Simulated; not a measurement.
# Sb (R-3m, 2 atoms in the cell): zone-centre modes under pressure

Aim: how do the optical modes of Sb (R-3m, 2 atoms in the cell) move with volume?

Main program and level: unnamed code; DFT PBEsol, scalar-relativistic, plane waves, PAW; PAW set soft_1.

**What experiment says.**

For Sb, A7 (Sb-I) (quoted from earlier work, 4 K), “Effect of pressure on the Raman modes of antimony” (2006, arxiv:cond-mat/0608676) quotes earlier work: lattice constant a (a, hexagonal cell) 4.3007 Å.

For Sb, rhombohedral beta-phase (grey arsenic type) (bulk-thickness antimony), “Two-dimensional antimonene single crystals grown by van der Waals epitaxy” (2016, pmc:5116078) gives, by Raman spectroscopy, 532 nm excitation, Lorentz fit: Raman mode (Eg, in-plane) 110.7 cm⁻¹; Raman mode (A1g, out-of-plane) 149.2 cm⁻¹.

## 1. Set-up

The structure is trigonal, space group R-3m (No. 166). The conventional cell has a = 4.308 Å, b = 4.308 Å, c = 11.274 Å, α = 90.00°, β = 90.00°, γ = 120.00°. Nearest to Sb lie 3 Sb at 2.91 Å.

## 2. Bringing the structure to rest

The cell and atoms are relaxed, since residual forces and stress would shift the frequencies.

input.yaml reads:

```yaml
crystal:
  lattice:
    - [2.1542, 1.2437279499, 3.758]
    - [-2.1542, 1.2437279499, 3.758]
    - [0.0, -2.4874558998, 3.758]
  atoms:
    - { symbol: Sb, position: [0.23349, 0.23349, 0.23349] }
    - { symbol: Sb, position: [0.76651, 0.76651, 0.76651] }
kpoints:
  mp_grid: { grid: [12, 12, 12] }
hamiltonian:
  xc: pbesol
  pseudopotentials: { kind: paw, paw: { folder: soft_1 }, xc_functional: pbe }
scf:
  occupations: { method: gaussian, width: 0.1 }
output:
  forces: true
  stress: true
  eigenvalues: true
  write_density: true
  write_potential: true
  elf: true
  volumetric_format: npy
relax:
  adjacent_minimum: "off"
  f_tol: 0.005
  max_steps: 80
  cell: { stress_tol: 0.05 }
```

Command:

```sh
$ dft run input.yaml --threads 4 --pin off --max-ram 10240MiB --backend cpu --events-out ev --progress --plain --runs-dir out
```

Numbers of over 12 decimals in the logs are rounded to 6 here.

The program printed:

```text
Engine: dft, x86_64-unknown-linux-gnu
Pseudopotentials: kind: paw
Pseudopotential: Sb, paw, valence charge 15, recommended cutoff 420 eV (normal), soft_1/Sb.paw
Functional definition: PBEsol
  exchange = pbesol_x
  correlation = pbesol_c
Crystal: 2 atoms, lattice volume = 60.411 Å³
Basis set: ecut = 420 eV, 1195 PW (Γ), exchange–correlation on 64×64×64 points (8 copies of the dense FFT grid, shifted against one another)
Bands: 19, of which v1, the nominal top of the filled ones, is band 15 counted from 1 (14 counted from 0)
Symmetry: 12 space group operations
Space group: R-3m (ITA 166), of the structure as read, at distance tolerance 3.9e-5 Å
k-points: 189 of 1728
Non-local potential: Sb, projectors of the file, l = 0: 2, l = 1: 2, l = 2: 2, l = 3: 1
PAW form: soft (Blöchl's): semilocal exchange-correlation on the pseudo side does not see the compensation charge
PAW frozen core: Sb, regenerated for the run's functional, and the local potential with it (the file was generated under x = pbe(κ = 0.804, μ = 0.219515), c = pbe(β = 0.066725))
PAW one-centre angular grid: Sb, 590 points (default); XC on 64 Gauss nodes
Initial density: superposition of atomic densities (chi_scale 0.1, normalization cell)
Initial wavefunctions: pseudopotential atomic-orbital guess
Functional: x = pbesol(κ = 0.804, μ = 0.123457), c = pbesol(β = 0.046)
SCF iter   1: F=—  HF=-12816.335715 eV  |F-HF|=—  |Δ(HF+E_count)|=         —  Δρ=1.51e-2  dr2=1.03e-1  ethr=3.10e-3  ⟨swp⟩=6.1  Hψ=19271  notcnv=0
preconditioner: auto → none  [insulator: Δε(μ)=0.148 eV  Ē_g=8.673 eV  σ=0.100 eV  W_gap=0.65  n_scr=14 (ndim 8)  ℏωp=15.1 eV  f_vac=0.000  D(μ)=0.11/eV (n_scr^D=0)  ε∞_Penn≈4.0]
SCF iter   2: F=—  HF=-12816.323953 eV  |F-HF|=—  |Δ(HF+E_count)|=   1.18e-2  Δρ=7.23e-3  dr2=2.29e-2  ethr=3.45e-4  ⟨swp⟩=1.1  Hψ=5135  notcnv=0
SCF iter   3: F=—  HF=-12816.322806 eV  |F-HF|=—  |Δ(HF+E_count)|=   1.15e-3  Δρ=6.18e-4  dr2=2.87e-4  ethr=7.63e-5  ⟨swp⟩=2.0  Hψ=5905  notcnv=0
SCF iter   4: F=—  HF=-12816.322729 eV  |F-HF|=—  |Δ(HF+E_count)|=   7.65e-5  Δρ=2.94e-4  dr2=5.48e-5  ethr=9.57e-7  ⟨swp⟩=2.0  Hψ=6429  notcnv=0
SCF iter   5: F=—  HF=-12816.322716 eV  |F-HF|=—  |Δ(HF+E_count)|=   1.30e-5  Δρ=9.37e-5  dr2=6.50e-6  ethr=1.83e-7  ⟨swp⟩=2.3  Hψ=6481  notcnv=0
SCF iter   6: F=—  HF=-12816.322715 eV  |F-HF|=—  |Δ(HF+E_count)|=   1.72e-6  Δρ=1.73e-5  dr2=2.06e-7  ethr=2.17e-8  ⟨swp⟩=3.0  Hψ=6426  notcnv=0
SCF iter   7: F=-12816.322715 eV  HF=-12816.322715 eV  |F-HF|=2.82e-9  |Δ(HF+E_count)|=   5.71e-8  Δρ=2.30e-6  dr2=2.94e-9  ethr=3.33e-10  ⟨swp⟩=10.2  Hψ=28054  notcnv=0
SCF 1 converged in 7 iterations: F = -12816.322715 eV  dr2 = 2.94e-9
  greatest PAW one-centre occupation: 0.996 electrons in one spin orbital (limit 2), on the Sb atom at site 1 (counted from 0), in its partial waves of l = 2
relax step   1: F+E_penalty+E_count = -12816.32271466 eV  Δ(F+E_penalty+E_count) = +0.000e0 eV  max|allowed force component| = 1.395e-1 eV/Å  Δτ_max = 0.0000 Å  P = +0.047 GPa  Ω = 60.411 Å³  (7 SCF iters, dr2 threshold 1.00e-7 eV, accepted)
Crystal: 2 atoms, lattice volume = 60.150 Å³
Basis set: ecut = 420 eV, 1171 PW (Γ), exchange–correlation on 64×64×64 points (8 copies of the dense FFT grid, shifted against one another)
Initial density: handed on by an earlier stage of this run
Initial wavefunctions: those handed on with the density
iter 1 solved again at ethr=2.30e-6 eV; its pass at ethr=3.10e-3 eV (dr2=6.90e-4 eV) is discarded
SCF iter   1: F=—  HF=-12816.326015 eV  |F-HF|=—  |Δ(HF+E_count)|=         —  Δρ=1.14e-3  dr2=6.91e-4  ethr=2.30e-6  ⟨swp⟩=3.2  Hψ=24110  notcnv=0
preconditioner: auto → none  [insulator: Δε(μ)=0.132 eV  Ē_g=8.643 eV  σ=0.100 eV  W_gap=0.64  n_scr=14 (ndim 8)  ℏωp=15.1 eV  f_vac=0.001  D(μ)=0.16/eV (n_scr^D=0)  ε∞_Penn≈4.1]
SCF iter   2: F=—  HF=-12816.325853 eV  |F-HF|=—  |Δ(HF+E_count)|=   1.62e-4  Δρ=5.28e-4  dr2=8.79e-5  ethr=2.30e-6  ⟨swp⟩=2.7  Hψ=6252  notcnv=0
SCF iter   3: F=—  HF=-12816.325846 eV  |F-HF|=—  |Δ(HF+E_count)|=   6.96e-6  Δρ=1.63e-4  dr2=9.45e-6  ethr=2.93e-7  ⟨swp⟩=2.2  Hψ=4215  notcnv=0
iter 4 did not close the SCF: its close was put off for the readings that it lacked (scf_convergence_deferred on its scf_iter line)
SCF iter   4: F=-12816.325846 eV  HF=-12816.325846 eV  |F-HF|=6.83e-9  |Δ(HF+E_count)|=   3.62e-7  Δρ=2.64e-5  dr2=1.75e-7  ethr=3.15e-8  ⟨swp⟩=3.0  Hψ=6471  notcnv=0
iter 5 did not close the SCF: its close was put off for the readings that it lacked (scf_convergence_deferred on its scf_iter line)
SCF iter   5: F=-12816.325846 eV  HF=-12816.325846 eV  |F-HF|=9.24e-10  |Δ(HF+E_count)|=   2.44e-8  Δρ=4.39e-6  dr2=6.59e-9  ethr=5.84e-10  ⟨swp⟩=2.1  Hψ=6442  notcnv=0
SCF iter   6: F=-12816.325846 eV  HF=-12816.325846 eV  |F-HF|=1.82e-12  |Δ(HF+E_count)|=  2.18e-11  Δρ=2.90e-7  dr2=3.05e-11  ethr=2.20e-11  ⟨swp⟩=6.0  Hψ=20977  notcnv=0
SCF 2 converged in 6 iterations: F = -12816.325846 eV  dr2 = 3.05e-11
relax step   2: F+E_penalty+E_count = -12816.32584567 eV  Δ(F+E_penalty+E_count) = -3.131e-3 eV  max|allowed force component| = 6.028e-2 eV/Å  Δτ_max = 0.0247 Å  P = -0.387 GPa  Ω = 60.150 Å³  energy of the carried Pulay correction = +2.767e-5 eV  (6 SCF iters, dr2 threshold 2.00e-7 eV, accepted)
Crystal: 2 atoms, lattice volume = 59.758 Å³
Basis set: ecut = 420 eV, 1183 PW (Γ), exchange–correlation on 64×64×64 points (8 copies of the dense FFT grid, shifted against one another)
iter 1 solved again at ethr=1.49e-7 eV; its pass at ethr=3.10e-3 eV (dr2=4.48e-5 eV) is discarded
SCF iter   1: F=—  HF=-12816.327355 eV  |F-HF|=—  |Δ(HF+E_count)|=         —  Δρ=2.52e-4  dr2=3.85e-5  ethr=1.49e-7  ⟨swp⟩=3.0  Hψ=24600  notcnv=0
preconditioner: auto → none  [insulator: Δε(μ)=0.128 eV  Ē_g=8.679 eV  σ=0.100 eV  W_gap=0.55  n_scr=14 (ndim 8)  ℏωp=15.2 eV  f_vac=0.000  D(μ)=0.12/eV (n_scr^D=0)  ε∞_Penn≈4.1]
SCF iter   2: F=—  HF=-12816.327351 eV  |F-HF|=—  |Δ(HF+E_count)|=   3.54e-6  Δρ=1.26e-4  dr2=6.92e-6  ethr=1.28e-7  ⟨swp⟩=1.5  Hψ=3737  notcnv=0
SCF iter   3: F=—  HF=-12816.327352 eV  |F-HF|=—  |Δ(HF+E_count)|=   7.89e-7  Δρ=2.81e-5  dr2=4.86e-7  ethr=2.31e-8  ⟨swp⟩=2.0  Hψ=6342  notcnv=0
iter 4 did not close the SCF: its close was put off for the readings that it lacked (scf_convergence_deferred on its scf_iter line)
SCF iter   4: F=-12816.327352 eV  HF=-12816.327352 eV  |F-HF|=2.76e-9  |Δ(HF+E_count)|=   7.75e-8  Δρ=7.52e-6  dr2=1.77e-8  ethr=1.62e-9  ⟨swp⟩=3.0  Hψ=6513  notcnv=0
iter 5 did not close the SCF: its close was put off for the readings that it lacked (scf_convergence_deferred on its scf_iter line)
SCF iter   5: F=-12816.327352 eV  HF=-12816.327352 eV  |F-HF|=7.71e-10  |Δ(HF+E_count)|=   5.08e-9  Δρ=1.16e-6  dr2=9.70e-10  ethr=5.88e-11  ⟨swp⟩=2.4  Hψ=5219  notcnv=0
SCF iter   6: F=-12816.327352 eV  HF=-12816.327352 eV  |F-HF|=3.27e-11  |Δ(HF+E_count)|=  3.42e-10  Δρ=2.62e-7  dr2=5.18e-11  ethr=3.23e-12  ⟨swp⟩=5.0  Hψ=20361  notcnv=0
SCF 3 converged in 6 iterations: F = -12816.327352 eV  dr2 = 5.18e-11
relax step   3: F+E_penalty+E_count = -12816.32735210 eV  Δ(F+E_penalty+E_count) = -1.506e-3 eV  max|allowed force component| = 1.226e-2 eV/Å  Δτ_max = 0.0002 Å  P = -0.065 GPa  Ω = 59.758 Å³  energy of the carried Pulay correction = +6.929e-5 eV  (6 SCF iters, dr2 threshold 2.00e-7 eV, accepted)
[...]
relax step   4: F+E_penalty+E_count = -12816.32747701 eV  Δ(F+E_penalty+E_count) = -1.249e-4 eV  max|allowed force component| = 8.023e-4 eV/Å  Δτ_max = 0.0003 Å  P = +0.002 GPa  Ω = 59.652 Å³  energy of the carried Pulay correction = +8.053e-5 eV  (4 SCF iters, dr2 threshold 8.41e-8 eV, accepted)
Basis set: ecut = 420 eV, 1183 PW (Γ), exchange–correlation on 60×60×60 points (8 copies of the dense FFT grid, shifted against one another)
Initial wavefunctions: pseudopotential atomic-orbital guess (no wavefunctions were taken with the density)
iter 1 solved again at ethr=4.44e-7 eV; its pass at ethr=3.10e-3 eV (dr2=1.33e-4 eV) is discarded
SCF iter   1: F=—  HF=-12816.327400 eV  |F-HF|=—  |Δ(HF+E_count)|=         —  Δρ=1.74e-5  dr2=5.87e-8  ethr=4.44e-7  ⟨swp⟩=3.3  Hψ=29035  notcnv=0
eigensolver tolerance schedule: the retry pair's looser diagonalisation over-reported the residual by 2264.41 of it (diagonalisation noise at 0.48 of the residual, at the tolerance the schedule requests for it); recorded, not acted on — ethr = c·dr2/N_el stays at c = 1.0e-1
preconditioner: auto → Kerker (q_TF=auto, 2.433 Å⁻¹)  [metal: Δε(μ)=0.121 eV  Ē_g=8.687 eV  σ=0.100 eV  W_gap=0.50  n_scr=14 (ndim 8)  ℏωp=15.2 eV  f_vac=0.000  D(μ)=0.12/eV (n_scr^D=0)]
SCF iter   2: F=—  HF=-12816.327400 eV  |F-HF|=—  |Δ(HF+E_count)|=   8.87e-8  Δρ=8.49e-6  dr2=9.81e-9  ethr=1.96e-10  ⟨swp⟩=2.9  Hψ=7765  notcnv=0
SCF iter   3: F=—  HF=-12816.327400 eV  |F-HF|=—  |Δ(HF+E_count)|=   1.94e-8  Δρ=2.03e-6  dr2=1.28e-9  ethr=3.27e-11  ⟨swp⟩=2.0  Hψ=6423  notcnv=0
SCF iter   4: F=—  HF=-12816.327400 eV  |F-HF|=—  |Δ(HF+E_count)|=  5.95e-10  Δρ=9.00e-7  dr2=3.88e-10  ethr=4.28e-12  ⟨swp⟩=2.0  Hψ=6431  notcnv=0
SCF iter   5: F=—  HF=-12816.327400 eV  |F-HF|=—  |Δ(HF+E_count)|=  1.62e-10  Δρ=2.38e-7  dr2=4.31e-11  ethr=1.29e-12  ⟨swp⟩=3.0  Hψ=6443  notcnv=0
SCF iter   6: F=-12816.327400 eV  HF=-12816.327400 eV  |F-HF|=0.00e0  |Δ(HF+E_count)|=  3.64e-12  Δρ=5.30e-8  dr2=2.92e-12  ethr=1.00e-12  ⟨swp⟩=6.1  Hψ=16802  notcnv=0
SCF 5 converged in 6 iterations: F = -12816.327400 eV  dr2 = 2.92e-12
relax step   5: F+E_penalty+E_count = -12816.32740029 eV  Δ(F+E_penalty+E_count) = +7.672e-5 eV  max|allowed force component| = 8.559e-4 eV/Å  Δτ_max = 0.0000 Å  P = +0.001 GPa  Ω = 59.652 Å³  stress off target by 8.02e-3 GPa  SCF on the basis re-selected at this cell (its energy is not comparable with the rows above)  (6 SCF iters)
basis re-selected at this cell: Δ(F+E_penalty+E_count) = +7.672e-5 eV, ΔP = -0.001 GPa vs the last step (what re-selecting the basis moved, of the pressure what is left beyond the Pulay correction that the steps carried, after the strain that the cell walked since its last selection, with what the two solves' SCF thresholds leave and, on support functions, any second-order correction that the steps lacked; it is no measure of the basis error at this ecutwfc). The dense FFT grid was sized anew with the basis: this SCF ran on 30×30×30 points, the steps before it on 32×32×32, so part of this shift can come from that change (see relax.cell in the input reference). [rest of the remark cut]
SCF converged after 6 iterations
Free energy (F): -12816.327400 eV
Harris-Foulkes:  -12816.327400 eV  (|F-HF|=0.00e0)
Internal energy: -12816.326801 eV  (E = F + TS)
E sigma→0 (E₀):  -12816.327101 eV
Entropy (-TS):   -0.000599 eV (-0.300 meV/atom)
Fermi energy:    10.262900 eV
--- Per-component energies (eV) ---
  E_band       = -329.648467
  E_kinetic    = 326.156758
  E_local      = -3141.007706  (includes V_loc(G=0)·N_el)
  E_nonlocal   = 782.525684
  E_hartree    = 1299.199043
  E_xc         = -196.716144
  E_vxc        = -181.948719  (∫ρ·V_xc dr)
  E_paw        = -8934.982780  (= ΣΔE_a)
  E_vpaw       = -713.772802  (= ΣTr[D̂ρ^β])
  E_aug_tail   = 0.000269  (compensation charges beyond the density's cutoff)
  E_ewald      = -2952.165636
  E_core_change = 0.663710  (= ΣΔE_core)
  E_smearing   = -0.000599  (= −TS)
  E_closure    = 0.000000  (closes the sum)
  Σ components = -12816.327400   (vs F -12816.327400, Δ=0.00e0)
--- Forces (eV/Å), atoms counted from 1 ---
  atom   1  Sb     0.00000000    -0.00000000     0.00085590
  atom   2  Sb    -0.00000000     0.00000000    -0.00085590
  max |Σ_I F_I| component: 7.52e-18 eV/Å
--- Stress (GPa, compression-positive) ---
       -0.002779      -0.000000      -0.000000
       -0.000000      -0.002779      -0.000000
       -0.000000      -0.000000       0.008020
  P = ⅓ Tr σ = 0.0008 GPa (0.008 kbar)
--- Band table (eV; the first three rows and the last of 189) ---
  k-point 0: bands = [... 11 lower, 5.5642, 8.3470, 8.4988, 8.4988, 12.6252, 13.1208, 13.1208, 15.3090]
  k-point 1: bands = [... 11 lower, 5.1918, 8.3704, 8.4892, 8.6735, 12.5380, 12.8939, 12.8981, 14.9950]
  k-point 2: bands = [... 11 lower, 4.3343, 8.3898, 8.4706, 9.0239, 12.1751, 12.3456, 12.3569, 14.8396]
  k-point 188: bands = [... 11 lower, 1.1623, 9.0514, 9.0514, 9.8289, 10.2770, 10.2770, 11.2359, 17.5685]
--- Relaxed structure (4 steps of the walk, 4 accepted, 1 SCFs on fresh bases) ---
  F+E_penalty+E_count = -12816.32740029 eV   max|allowed force component| = 8.559e-4 eV/Å   (the final SCF, on the basis selected at the relaxed cell)
  cell:  # Å, volume = 59.6524 Å³
    - [2.161151, 1.247741, 3.686948]
    - [-2.161151, 1.247741, 3.686948]
    - [0, -2.495482, 3.686948]
  atoms:
    - { symbol: Sb, position: [0.235690, 0.235690, 0.235690] }
    - { symbol: Sb, position: [0.764310, 0.764310, 0.764310] }
```

Elapsed: 11 s, on 4 threads of Intel Xeon at 2.60GHz (Ice Lake), shared host; peak memory 0.57 GiB; 43 s of CPU time.

Relaxation path:

| step | energy less that of the first step (eV) | largest force component (eV/Å) | pressure (GPa) | volume (Å³) |
| --- | --- | --- | --- | --- |
| 1 | 0.0000 | 0.1395 | 0.05 | 60.41 |
| 2 | -0.0031 | 0.0603 | -0.39 | 60.15 |
| 3 | -0.0046 | 0.0123 | -0.07 | 59.76 |
| 4 | -0.0048 | 0.0008 | 0.00 | 59.65 |
| 5* | -0.0047 | 0.0009 | 0.00 | 59.65 |

Relaxation steps marked * repeat the geometry before them on a plane-wave basis chosen anew for their cell, so energy and pressure can jump there.

The run keeps the 12 symmetry operations that it works with, so distortions that break them were not tested.

| conventional cell, symmetrised | before | after | change |
| --- | --- | --- | --- |
| a (Å) | 4.308 | 4.322 | +0.3 % |
| b (Å) | 4.308 | 4.322 | +0.3 % |
| c (Å) | 11.274 | 11.061 | -1.9 % |
| volume (Å³/atom) | 30.21 | 29.83 | -1.3 % |

The atoms that moved most (Å, as changes of fractional coordinates times the final cell):

| atom | dx | dy | dz | length |
| --- | --- | --- | --- | --- |
| Sb1 | 0.000 | 0.000 | 0.024 | 0.024 |
| Sb2 | 0.000 | 0.000 | -0.024 | 0.024 |

Final coordinates:

```
Sb
1.0
     2.16115    1.24774    3.68695
    -2.16115    1.24774    3.68695
     0.00000   -2.49548    3.68695
Sb
2
Cartesian
  0.0000 0.0000 2.6069
  0.0000 0.0000 8.4539
```

This step gave:

- pressure: 8.21e-4 GPa
- volume per atom: 29.83 Å³
- gap on the k-mesh: 0 eV

ELF in the ac plane of the conventional cell at fractional y = 0.333, with atoms of Sb within 0.2 Å of it. It is the smooth field of the valence electrons, not physical close to the nuclei.

Ten even steps from '_' (0.03) to '@' (0.62), each cell a mean:
```
==******++====**##%%##**==--
**######**==::::::::::::::==
##%%%%%%##++--..________::++
%%@@@@@@%%**--..________::++
##@@@@@@%%**--..________::++
####%%%%##++::..______..::==
++######**==----======----==
====++++====++##%%%%%%##**==
--::..::--**####**++++####**
++::....==##**==..__..--**##
**--::--++##**--______--**##
##++++++##%%##++--::--++**%%
##******######****++++**####
************++==========++**
++******++==::..........::==
==++**++==--..__________..::
==******++--..__________..--
**********++--::::::::::--==
##******##****++++++++++****
##******##%%##**++++++**##%%
##++====**##**==::..::==**##
++--..::++##**--______::**##
==......--**##++--::::++####
--::::::--++##%%######%%##++
```
Columns run along a (4.3 Å), rows up along c (11.1 Å), edges of the conventional cell, whose origin can differ from the input's. Atoms in or near the plane, at fractional coordinates: Sb at (0.67, 0.57), Sb at (0.67, 0.10).

Valence density in the ac plane of the conventional cell at fractional y = 0.333, with atoms of Sb within 0.2 Å of it. It is the smooth field of the valence electrons, not physical close to the nuclei.

Values in e/Å³, 24 rows by 14 columns, each cell a mean:
```
 0  0  0  0  0  0  0  0  0  0  0  0  0  0
 0  0  0  0  0  0  0  0  0  0  0  0  0  0
 0  0  0  0  0  0  0  0  0  0  0  0  0  0
 0  0  0  0  0  0  0  0  0  0  0  0  0  0
 0  0  0  0  0  0  0  0  0  0  0  0  0  0
 0  0  0  0  0  0  0  0  0  0  0  0  0  0
 0  0  0  0  0  0  0  0  0  0  0  0  0  0
 0  0  0  0  0  0  0  0  0  0  0  0  0  0
 0  0  0  0  0  0  0  1  1  2  1  1  0  0
 0  0  0  0  0  0  1  2  7 10  8  3  1  0
 0  0  0  0  0  0  1  3  8 13 10  4  1  0
 0  0  0  0  0  0  0  1  3  4  3  1  0  0
 0  0  0  0  0  0  0  0  0  0  0  0  0  0
 0  0  0  0  0  0  0  0  0  0  0  0  0  0
 0  0  0  0  0  0  0  0  0  0  0  0  0  0
 0  0  0  0  0  0  0  0  0  0  0  0  0  0
 0  0  0  0  0  0  0  0  0  0  0  0  0  0
 0  0  0  0  0  0  0  0  0  0  0  0  0  0
 0  0  0  0  0  0  0  0  0  0  0  0  0  0
 0  0  0  0  0  0  0  0  1  1  1  0  0  0
 0  0  0  0  0  0  0  2  5  7  5  2  1  0
 0  0  0  0  0  0  1  3  9 13 10  4  1  0
 0  0  0  0  0  0  0  1  4  6  5  2  1  0
 0  0  0  0  0  0  0  0  1  1  1  0  0  0
```
Columns run along a (4.3 Å), rows up along c (11.1 Å), edges of the conventional cell, whose origin can differ from the input's. Atoms in or near the plane, at fractional coordinates: Sb at (0.67, 0.57), Sb at (0.67, 0.10).

Electrostatic potential energy in the ac plane of the conventional cell at fractional y = 0.333, with atoms of Sb within 0.2 Å of it. With pseudopotentials it is smooth inside the atoms' cores, unlike the true potential.

Ten even steps from '_' (-31 eV) to '@' (14 eV), each cell a mean:
```
@@@@@@@@@@@@@@@@@@@@@@@@@@@@
@@%%%%%%@@@@@@@@@@@@@@@@@@@@
@@%%%%%%%%@@@@@@@@@@@@@@@@@@
@@%%%%%%@@@@@@@@@@@@@@@@@@@@
@@%%%%%%%%@@@@@@@@@@@@@@@@@@
%%%%%%%%%%@@@@@@@@@@@@@@@@@@
@@%%%%%%@@@@@@@@@@@@@@@@@@@@
@@@@@@@@@@@@@@%%%%%%%%%%@@@@
@@@@@@@@@@@@%%++::..::==##@@
@@@@@@@@@@%%++..________==%%
@@@@@@@@@@%%++__________--##
@@@@@@@@@@%%##--..____::**%%
@@%%%%%%@@@@%%%%##****##%%@@
@@%%%%%%%%@@@@@@@@@@@@@@@@@@
@@%%%%%%@@@@@@@@@@@@@@@@@@@@
@@@@@@@@@@@@@@@@@@@@@@@@@@@@
@@@@@@@@@@@@@@@@@@@@@@@@@@@@
@@%%%%%%@@@@@@@@@@@@@@@@@@@@
%%%%%%%%%%@@@@@@%%%%%%@@@@@@
@@@@%%@@@@@@%%**==--==**%%@@
@@@@@@@@@@%%**..______..++%%
@@@@@@@@@@%%==__________--##
@@@@@@@@@@%%**::______..++%%
@@@@@@@@@@@@%%##++====**%%@@
```
Columns run along a (4.3 Å; values clipped at the 3rd and 97th percentile), rows up along c (11.1 Å), edges of the conventional cell, whose origin can differ from the input's. Atoms in or near the plane, at fractional coordinates: Sb at (0.67, 0.57), Sb at (0.67, 0.10).

In this step the volume went from 30.21 to 29.83 Å³/atom.

[end of part 1 of 3]

[Logs are printed without paths, hosts, clocks, repeated set-up lines and the standing remarks that a program may print on its own settings, such as how far it seeks lower states.]

[Hosts, paths, dates, database ids (printed as entryN), source tags and the programs' standing remarks are cut or masked in the printed files.]
